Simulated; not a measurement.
## MgF2 (P4_2/mnm): Cu_i (void), q = +1

Wanted: the geometry of Cu_i (void) at charge +1 in MgF2 (P4_2/mnm), and the states that it brings. We take a cell of 72 host atoms with 1 Cu put in.

Program: an electronic-structure code. Level of theory: plane-wave PAW DFT, PBEsol; relaxation and single points of a defect supercell at fixed charge in a uniform background. Results are calculated unless marked as measured.

## Step 1: Starting point

The cell holds 73 atoms: 24 Mg, 48 F and 1 Cu. Cell: a = 9.279 Å, b = 9.279 Å, c = 9.191 Å, α = 90.0°, β = 90.0°, γ = 90.0°. It derives from MgF2 (space group P4_2/mnm). Nearest the centre at fractional (0.000, 0.250, 0.250): Cu73 at 0.00 Å, F6 at 1.84 Å, F45 at 1.84 Å, F40 at 1.84 Å, F11 at 1.84 Å, Mg26 at 2.44 Å, Mg8 at 2.44 Å, Mg37 at 2.44 Å. The cell carries charge +1.

As a file:

```xyz
73
Lattice="9.2787 0.0000 0.0000 0.0000 9.2787 0.0000 0.0000 0.0000 9.1909" Properties=species:S:1:pos:R:3 pbc="T T T"
Mg    2.3197    2.3197    1.5318
Mg    0.0000    0.0000    0.0000
F     3.2315    3.2315    0.0000
F     3.7276    0.9118    1.5318
F     1.4079    1.4079    0.0000
F     0.9118    3.7276    1.5318
Mg    2.3197    2.3197    4.5955
Mg    0.0000    0.0000    3.0636
F     3.2315    3.2315    3.0636
F     3.7276    0.9118    4.5955
F     1.4079    1.4079    3.0636
F     0.9118    3.7276    4.5955
Mg    2.3197    2.3197    7.6591
Mg    0.0000    0.0000    6.1273
F     3.2315    3.2315    6.1273
F     3.7276    0.9118    7.6591
F     1.4079    1.4079    6.1273
F     0.9118    3.7276    7.6591
Mg    2.3197    6.9591    1.5318
Mg    0.0000    4.6394    0.0000
F     3.2315    7.8709    0.0000
F     3.7276    5.5512    1.5318
F     1.4079    6.0472    0.0000
F     0.9118    8.3669    1.5318
Mg    2.3197    6.9591    4.5955
Mg    0.0000    4.6394    3.0636
F     3.2315    7.8709    3.0636
F     3.7276    5.5512    4.5955
F     1.4079    6.0472    3.0636
F     0.9118    8.3669    4.5955
Mg    2.3197    6.9591    7.6591
Mg    0.0000    4.6394    6.1273
F     3.2315    7.8709    6.1273
F     3.7276    5.5512    7.6591
F     1.4079    6.0472    6.1273
F     0.9118    8.3669    7.6591
Mg    6.9591    2.3197    1.5318
Mg    4.6394    0.0000    0.0000
F     7.8709    3.2315    0.0000
F     8.3669    0.9118    1.5318
F     6.0472    1.4079    0.0000
F     5.5512    3.7276    1.5318
Mg    6.9591    2.3197    4.5955
Mg    4.6394    0.0000    3.0636
F     7.8709    3.2315    3.0636
F     8.3669    0.9118    4.5955
F     6.0472    1.4079    3.0636
F     5.5512    3.7276    4.5955
Mg    6.9591    2.3197    7.6591
Mg    4.6394    0.0000    6.1273
F     7.8709    3.2315    6.1273
F     8.3669    0.9118    7.6591
F     6.0472    1.4079    6.1273
F     5.5512    3.7276    7.6591
Mg    6.9591    6.9591    1.5318
Mg    4.6394    4.6394    0.0000
F     7.8709    7.8709    0.0000
F     8.3669    5.5512    1.5318
F     6.0472    6.0472    0.0000
F     5.5512    8.3669    1.5318
Mg    6.9591    6.9591    4.5955
Mg    4.6394    4.6394    3.0636
F     7.8709    7.8709    3.0636
F     8.3669    5.5512    4.5955
F     6.0472    6.0472    3.0636
F     5.5512    8.3669    4.5955
Mg    6.9591    6.9591    7.6591
Mg    4.6394    4.6394    6.1273
F     7.8709    7.8709    6.1273
F     8.3669    5.5512    7.6591
F     6.0472    6.0472    6.1273
F     5.5512    8.3669    7.6591
Cu    0.0000    2.3197    2.2977
```

Known beforehand: the electronic dielectric constant, (2.03, 2.03, 2.06), and the static one, (5.73, 5.73, 4.84), from a response run on this crystal (DFPT, PBEsol) at that run's own cell.

The cell's shortest repeat is 9.2 Å.

## Step 2: Relaxing the atoms, PBEsol

Each atom starts 0.05 Å or so off its site in a random direction: a symmetric start keeps its symmetry, and would miss off-centre moves and Jahn–Teller distortions. Forces are taken at one point at (¼, ¼, ¼). The cell holds 1 electron fewer than the neutral one, with a uniform background that keeps it neutral on the whole.

Contents of qp1.relax/input.yaml:

```yaml
crystal:
  lattice:
    - [4.63936861, 0.0, 0.0]
    - [0.0, 4.63936861, 0.0]
    - [0.0, 0.0, 3.06364118]
  atoms:
    - { symbol: Mg, position: [0.5, 0.5, 0.5] }
    - { symbol: Mg, position: [0.0, 0.0, 0.0] }
    - { symbol: F, position: [0.69653738, 0.69653738, 0.0] }
    - { symbol: F, position: [0.80346262, 0.19653738, 0.5] }
    - { symbol: F, position: [0.30346262, 0.30346262, 0.0] }
    - { symbol: F, position: [0.19653738, 0.80346262, 0.5] }
  supercell: [2, 2, 3]
  defects: [{ interstitial: { symbol: Cu, position: [0.0, 0.25, 0.25] } }]
total_charge: 1
basis:
  ecutwfc: 420
  xc_grid: 2
hamiltonian:
  xc: pbesol
  pseudopotentials: { kind: paw, paw: { folder: soft_1 }, xc_functional: pbe }
kpoints:
  mp_grid: { grid: [1, 1, 1], shift: [0.25, 0.25, 0.25] }
scf:
  occupations: { method: fixed }
  max_iter: 80
output:
  forces: true
  charged_corrections: { epsilon: [2.03, 2.03, 2.06], static_epsilon: [5.73, 5.73, 4.84] }
relax:
  f_tol: 0.02
  max_steps: 80
  random_displacement: { amplitude: 0.05, seed: 320 }
checkpoint:
  write: "../qp1.relax.run"
  compress: false
  write_wavefunctions: true
  write_every: 100000
```

Launch:

```bash
$ dft run input.yaml --threads 4 --pin off --max-ram 7536MiB --backend cpu --events-out ev --progress --plain --runs-dir out
```

Numbers of over 12 decimals in the logs are rounded to 6 here.

The log of the run:

```text
[... repeated set-up lines and file paths are left out, and long positions are rounded to six places ...]
Engine: dft, aarch64-unknown-linux-gnu
Pseudopotentials: kind: paw
Pseudopotential: Mg, paw, valence charge 10, recommended cutoff 420 eV (normal), soft_1/Mg.paw
Pseudopotential: F, paw, valence charge 7, recommended cutoff 420 eV (normal), soft_1/F.paw
Pseudopotential: Cu, paw, valence charge 19, recommended cutoff 420 eV (normal), soft_1/Cu.paw
Functional definition: PBEsol
  exchange = pbesol_x
  correlation = pbesol_c
Crystal: 73 atoms, lattice volume = 791.292 Å³
Basis set: ecut = 420 eV, 15483 PW (Γ), exchange–correlation on 128×128×128 points (8 copies of the dense FFT grid, shifted against one another)
Bands: 370, of which v1, the nominal top of the filled ones, is band 297 counted from 1 (296 counted from 0)
Symmetry: 1 space group operations
k-points: 1
Non-local potential: Mg, projectors of the file, l = 0: 3, l = 1: 2, l = 2: 1
Non-local potential: F, projectors of the file, l = 0: 2, l = 1: 2, l = 2: 1
Non-local potential: Cu, projectors of the file, l = 0: 3, l = 1: 2, l = 2: 3, l = 3: 1
PAW form: soft (Blöchl's): semilocal exchange-correlation on the pseudo side does not see the compensation charge
PAW frozen core: Mg, regenerated for the run's functional, and the local potential with it (the file was generated under x = pbe(κ = 0.804, μ = 0.219515), c = pbe(β = 0.066725))
PAW frozen core: F, regenerated for the run's functional, and the local potential with it (the file was generated under x = pbe(κ = 0.804, μ = 0.219515), c = pbe(β = 0.066725))
PAW frozen core: Cu, regenerated for the run's functional, and the local potential with it (the file was generated under x = pbe(κ = 0.804, μ = 0.219515), c = pbe(β = 0.066725))
PAW one-centre angular grid: Mg, 110 points (default); XC on 64 Gauss nodes
PAW one-centre angular grid: F, 110 points (default); XC on 64 Gauss nodes
PAW one-centre angular grid: Cu, 590 points (default); XC on 64 Gauss nodes
Initial density: superposition of atomic densities (chi_scale 0.1, normalization cell, long waves kept (reshape's long-wave potential 0.88 eV rms))
Initial wavefunctions: pseudopotential atomic-orbital guess
Functional: x = pbesol(κ = 0.804, μ = 0.123457), c = pbesol(β = 0.046)
SCF iter   1: F=—  HF=-91060.405707 eV  |F-HF|=—  |Δ(HF+E_count)|=         —  Δρ=1.42e-1  dr2=1.17e2  ethr=3.10e-3  ⟨swp⟩=5.0  Hψ=1297  notcnv=0  defer=70
preconditioner: auto → Resta (q_TF=auto, 2.601 Å⁻¹)  ε∞=3.1  [insulator: Δε(μ)=1.823 eV  Ē_g=18.300 eV  n_scr=250 (ndim 8)  ℏωp=26.2 eV  f_vac=0.006  ε∞_Penn≈3.1]
SCF iter   2: F=—  HF=-91025.828271 eV  |F-HF|=—  |Δ(HF+E_count)|=    3.46e1  Δρ=5.36e-2  dr2=1.85e1  ethr=3.10e-3  ⟨swp⟩=4.0  Hψ=717  notcnv=0  defer=70
SCF iter   3: F=—  HF=-91021.746230 eV  |F-HF|=—  |Δ(HF+E_count)|=    4.08e0  Δρ=3.04e-2  dr2=7.77e0  ethr=3.10e-3  ⟨swp⟩=3.0  Hψ=698  notcnv=0  defer=69
SCF iter   4: F=—  HF=-91020.477904 eV  |F-HF|=—  |Δ(HF+E_count)|=    1.27e0  Δρ=2.70e-2  dr2=3.19e0  ethr=1.31e-3  ⟨swp⟩=3.0  Hψ=703  notcnv=0  defer=69
SCF iter   5: F=—  HF=-91020.069223 eV  |F-HF|=—  |Δ(HF+E_count)|=   4.09e-1  Δρ=4.71e-3  dr2=2.41e-1  ethr=5.38e-4  ⟨swp⟩=3.0  Hψ=696  notcnv=0  defer=71
SCF iter   6: F=—  HF=-91020.013254 eV  |F-HF|=—  |Δ(HF+E_count)|=   5.60e-2  Δρ=1.75e-3  dr2=2.44e-2  ethr=4.05e-5  ⟨swp⟩=2.0  Hψ=695  notcnv=0  defer=71
SCF iter   7: F=—  HF=-91020.013603 eV  |F-HF|=—  |Δ(HF+E_count)|=   3.49e-4  Δρ=6.54e-4  dr2=3.53e-3  ethr=4.11e-6  ⟨swp⟩=2.0  Hψ=600  notcnv=0  defer=71
SCF iter   8: F=—  HF=-91020.018276 eV  |F-HF|=—  |Δ(HF+E_count)|=   4.67e-3  Δρ=6.03e-4  dr2=1.73e-3  ethr=5.95e-7  ⟨swp⟩=2.0  Hψ=500  notcnv=0  defer=71
SCF iter   9: F=—  HF=-91020.018056 eV  |F-HF|=—  |Δ(HF+E_count)|=   2.20e-4  Δρ=1.04e-4  dr2=7.59e-5  ethr=2.90e-7  ⟨swp⟩=2.0  Hψ=500  notcnv=0  defer=71
SCF iter  10: F=—  HF=-91020.018072 eV  |F-HF|=—  |Δ(HF+E_count)|=   1.65e-5  Δρ=5.41e-5  dr2=1.12e-5  ethr=1.28e-8  ⟨swp⟩=3.0  Hψ=603  notcnv=0  defer=71
SCF iter  11: F=-91020.018074 eV  HF=-91020.018077 eV  |F-HF|=2.21e-6  |Δ(HF+E_count)|=   4.55e-6  Δρ=2.58e-5  dr2=2.92e-6  ethr=1.68e-9  ⟨swp⟩=4.0  Hψ=1164  notcnv=0
SCF 1 converged in 11 iterations: F = -91020.018074 eV  dr2 = 2.92e-6
  greatest PAW one-centre occupation: 1.001 electrons in one spin orbital (limit 2), on the Cu atom at site 72 (counted from 0), in its partial waves of l = 1
relax step   1: F+E_penalty+E_count = -91020.01807450 eV  Δ(F+E_penalty+E_count) = +0.000e0 eV  max|allowed force component| = 3.021e0 eV/Å  Δτ_max = 0.0000 Å  (11 SCF iters, dr2 threshold 1.00e-5 eV, accepted)
[... the SCF cycles and remarks between the steps are left out from here to the last step ...]
relax step   2: F+E_penalty+E_count = -91021.28341167 eV  Δ(F+E_penalty+E_count) = -1.265e0 eV  max|allowed force component| = 2.108e0 eV/Å  Δτ_max = 0.0700 Å  (6 SCF iters, dr2 threshold 1.00e-4 eV, accepted)
relax step   3: F+E_penalty+E_count = -91022.32982463 eV  Δ(F+E_penalty+E_count) = -1.046e0 eV  max|allowed force component| = 1.788e-1 eV/Å  Δτ_max = 0.1653 Å  (7 SCF iters, dr2 threshold 1.00e-4 eV, accepted)
relax step   4: F+E_penalty+E_count = -91022.35317020 eV  Δ(F+E_penalty+E_count) = -2.335e-2 eV  max|allowed force component| = 6.803e-2 eV/Å  Δτ_max = 0.2000 Å  (8 SCF iters, dr2 threshold 2.00e-6 eV, accepted)
relax step   5: F+E_penalty+E_count = -91022.36487668 eV  Δ(F+E_penalty+E_count) = -1.171e-2 eV  max|allowed force component| = 1.009e-1 eV/Å  Δτ_max = 0.2000 Å  (10 SCF iters, accepted)
relax step   6: F+E_penalty+E_count = -91022.38317353 eV  Δ(F+E_penalty+E_count) = -1.830e-2 eV  max|allowed force component| = 2.425e-2 eV/Å  Δτ_max = 0.2000 Å  (8 SCF iters, dr2 threshold 1.47e-6 eV, accepted)
relax step   7: F+E_penalty+E_count = -91022.38520815 eV  Δ(F+E_penalty+E_count) = -2.035e-3 eV  max|allowed force component| = 7.821e-3 eV/Å  Δτ_max = 0.0764 Å  (8 SCF iters, accepted)
SCF iter   1: F=—  HF=-91022.398488 eV  |F-HF|=—  |Δ(HF+E_count)|=         —  Δρ=2.50e-3  dr2=3.57e-2  ethr=5.96e-5  ⟨swp⟩=5.0  Hψ=852  notcnv=0  defer=71
SCF iter   2: F=—  HF=-91022.386206 eV  |F-HF|=—  |Δ(HF+E_count)|=   1.23e-2  Δρ=1.23e-3  dr2=7.72e-3  ethr=6.01e-6  ⟨swp⟩=3.0  Hψ=671  notcnv=0  defer=71
SCF iter   3: F=—  HF=-91022.384397 eV  |F-HF|=—  |Δ(HF+E_count)|=   1.81e-3  Δρ=9.21e-4  dr2=3.70e-3  ethr=1.30e-6  ⟨swp⟩=3.0  Hψ=607  notcnv=0  defer=71
SCF iter   4: F=—  HF=-91022.383370 eV  |F-HF|=—  |Δ(HF+E_count)|=   1.03e-3  Δρ=1.44e-4  dr2=7.58e-5  ethr=6.22e-7  ⟨swp⟩=2.0  Hψ=600  notcnv=0  defer=70
SCF iter   5: F=—  HF=-91022.385396 eV  |F-HF|=—  |Δ(HF+E_count)|=   2.03e-3  Δρ=3.26e-5  dr2=3.93e-6  ethr=1.28e-8  ⟨swp⟩=2.0  Hψ=693  notcnv=0  defer=69
SCF iter   6: F=—  HF=-91022.385396 eV  |F-HF|=—  |Δ(HF+E_count)|=   5.53e-7  Δρ=8.25e-6  dr2=2.23e-7  ethr=6.62e-10  ⟨swp⟩=2.0  Hψ=573  notcnv=0  defer=69
SCF iter   7: F=-91022.385396 eV  HF=-91022.385396 eV  |F-HF|=1.81e-8  |Δ(HF+E_count)|=   1.45e-7  Δρ=2.46e-6  dr2=3.09e-8  ethr=1.68e-11  ⟨swp⟩=4.0  Hψ=973  notcnv=0
SCF 8 converged in 7 iterations: F = -91022.385396 eV  dr2 = 3.09e-8
relax step   8: F+E_penalty+E_count = -91022.38539627 eV  Δ(F+E_penalty+E_count) = -1.881e-4 eV  max|allowed force component| = 6.934e-3 eV/Å  Δτ_max = 0.0375 Å  (7 SCF iters, accepted)
NSCF: frozen V_eff on 1 k-points
the band table was solved once a step of the walk had ended and its energy, with any forces and stress, was formed, with the checks that follow a solve (1487 applications of the Hamiltonian). They found nothing against the state; [...]
SCF converged after 7 iterations
Free energy (F): -91022.385396 eV
Harris-Foulkes:  -91022.385396 eV  (|F-HF|=1.81e-8)
Internal energy: -91022.385396 eV  (E = F + TS)
E sigma→0 (E₀):  -91022.385396 eV
Fermi energy:    6.208791 eV
--- Per-component energies (eV) ---
  E_band       = -10258.631169
  E_kinetic    = 11504.493517
  E_local      = -72427.517979  (includes V_loc(G=0)·N_el)
  E_nonlocal   = 9801.577297
  E_hartree    = 25891.071199
  E_xc         = -4368.083250
  E_vxc        = -5642.378438  (∫ρ·V_xc dr)
  E_paw        = -18267.110671  (= ΣΔE_a)
  E_vpaw       = -5276.975493  (= ΣTr[D̂ρ^β])
  E_aug_tail   = 0.030663  (compensation charges beyond the density's cutoff)
  E_ewald      = -43160.502318
  E_core_change = 3.656146  (= ΣΔE_core)
  E_smearing   = -0.000000  (= −TS)
  E_closure    = -0.000000  (closes the sum)
  E_deformation_potential = 13.164748  (in the stress; not in F)
  Σ components = -91022.385396   (vs F -91022.385396, Δ=0.00e0)
--- Forces (eV/Å), atoms counted from 1 ---
  atom   1  Mg    -0.00006324     0.00037036     0.00527893
  atom   2  Mg     0.00036301    -0.00424178    -0.00058993
  [... 3 atoms left out ...]
  atom   6  F     -0.00161327    -0.00638676     0.00316215
  [... 1 atom left out ...]
  atom   8  Mg     0.00032548    -0.00166253    -0.00041176
  [... 2 atoms left out ...]
  atom  11  F     -0.00602238     0.00545589     0.00020529
  atom  12  F     -0.00071389    -0.00552884    -0.00209163
  [... 13 atoms left out ...]
  atom  26  Mg     0.00099224     0.00043820    -0.00113172
  [... 10 atoms left out ...]
  atom  37  Mg    -0.00202124     0.00183682     0.00482491
  [... 2 atoms left out ...]
  atom  40  F     -0.00029076     0.00403132     0.00179994
  [... 4 atoms left out ...]
  atom  45  F      0.00693419    -0.00362287    -0.00058444
  [... 27 atoms left out ...]
  atom  73  Cu     0.00061144     0.00046330     0.00007502
  max |Σ_I F_I| component: 8.67e-5 eV/Å
--- Charged-cell corrections in eV (Makov–Payne, q = +1.000 e, ε = [5.730, 5.730, 4.840]) ---
  F (periodic)     = -91022.385396  (uncorrected; the corrections below are reported, never added to it)
  E_corr1          = +0.406973  (monopole, q²α_M/2ε̄L, of the cell on which ε is isotropic)
  F Makov-Payne    = -91021.978424  (F + E_corr1; no measured alignment; for a localised charge, not one spread in a band: unchecked)
  no potential alignment in this run, which stands beside a crystal: run the host's input off dft write-host-input, and read the two finished runs by dft place-levels (neither reads a slab, a wire or a sheet, whose cell leaves a vacuum)
--- Band table (eV) ---
  k-point 0: bands = ["-104.1393", "-68.3280", "-68.3279", "-68.1347", [... 362 left out ...] "18.0262", "18.1349", "18.1711", "18.2097"]
--- Relaxed structure (8 steps of the walk, 8 accepted, 0 SCFs on fresh bases) ---
  F+E_penalty+E_count = -91022.38539627 eV   max|allowed force component| = 6.934e-3 eV/Å
  atoms:
    - { symbol: Mg, position: [0.262374, 0.253630, 0.159921] }
    - { symbol: Mg, position: [-8.549172683166426e-5, -5.77763032580669e-5, -0.002548] }
    [... 3 atoms left out ...]
    - { symbol: F, position: [0.102798, 0.408455, 0.170248] }
    [... 1 atom left out ...]
    - { symbol: Mg, position: [0.000354, -0.028029, 0.332135] }
    [... 2 atoms left out ...]
    - { symbol: F, position: [0.168261, 0.135561, 0.332113] }
    - { symbol: F, position: [0.102756, 0.408429, 0.493961] }
    [... 13 atoms left out ...]
    - { symbol: Mg, position: [-0.000125, 0.528679, 0.332134] }
    [... 10 atoms left out ...]
    - { symbol: Mg, position: [0.737900, 0.246980, 0.159931] }
    [... 2 atoms left out ...]
    - { symbol: F, position: [0.897499, 0.092227, 0.170272] }
    [... 4 atoms left out ...]
    - { symbol: F, position: [0.831972, 0.365025, 0.332132] }
    [... 27 atoms left out ...]
    - { symbol: Cu, position: [0.000135, 0.250323, 0.332024] }
```

Run time: 2.4 min. Hardware: 4 threads of Arm Neoverse V1, shared host; peak memory 1.9 GiB; 9.1 min of CPU time.

The steps of the relaxation:

```csv
step,energy less that of the first step (eV),largest force component (eV/Å)
1,0.0000,3.0208
2,-1.2653,2.1082
3,-2.3118,0.1788
4,-2.3351,0.0680
5,-2.3468,0.1009
6,-2.3651,0.0243
7,-2.3671,0.0078
8,-2.3673,0.0069
```

The atoms that moved most (Å, from the sites as typed, ahead of the random displacement, the mean shift of all atoms taken out):

```csv
atom,dx,dy,dz,length
Cu73,0.000,0.000,0.755,0.755
Mg26,-0.002,0.263,-0.010,0.263
Mg8,0.002,-0.263,-0.010,0.263
F11,0.152,-0.153,-0.011,0.216
F45,-0.152,0.153,-0.010,0.216
Mg1,0.114,0.031,-0.061,0.133
Mg37,-0.113,-0.031,-0.061,0.133
Mg43,-0.113,-0.031,0.040,0.124
```

The largest force component ends at 0.0069 eV/Å, within the tolerance of 0.02 eV/Å. The energy fell by 2.37 eV, counted from the randomly displaced start.

Neighbours of Cu73 at the end:

```csv
atom,distance (Å)
F45,1.889
F11,1.889
F40,2.295
F6,2.296
F12,2.297
F46,2.297
Mg8,2.583
Mg26,2.583
```

(Continued in part 2 of 2.)

[Logs are printed without paths, hosts, clocks, repeated set-up lines and the standing remarks that a program may print on its own settings, such as how far it seeks lower states.]

[Hosts, paths, dates, database ids (printed as entryN), source tags and the programs' standing remarks are cut or masked in the printed files.]

[A defect's name tells the site on which it was built; relaxed atoms can leave that site.]

[For some hosts the program warned that the k-mesh of the response run may be too coarse for force constants and the static dielectric constant; such warnings are not shown here.]
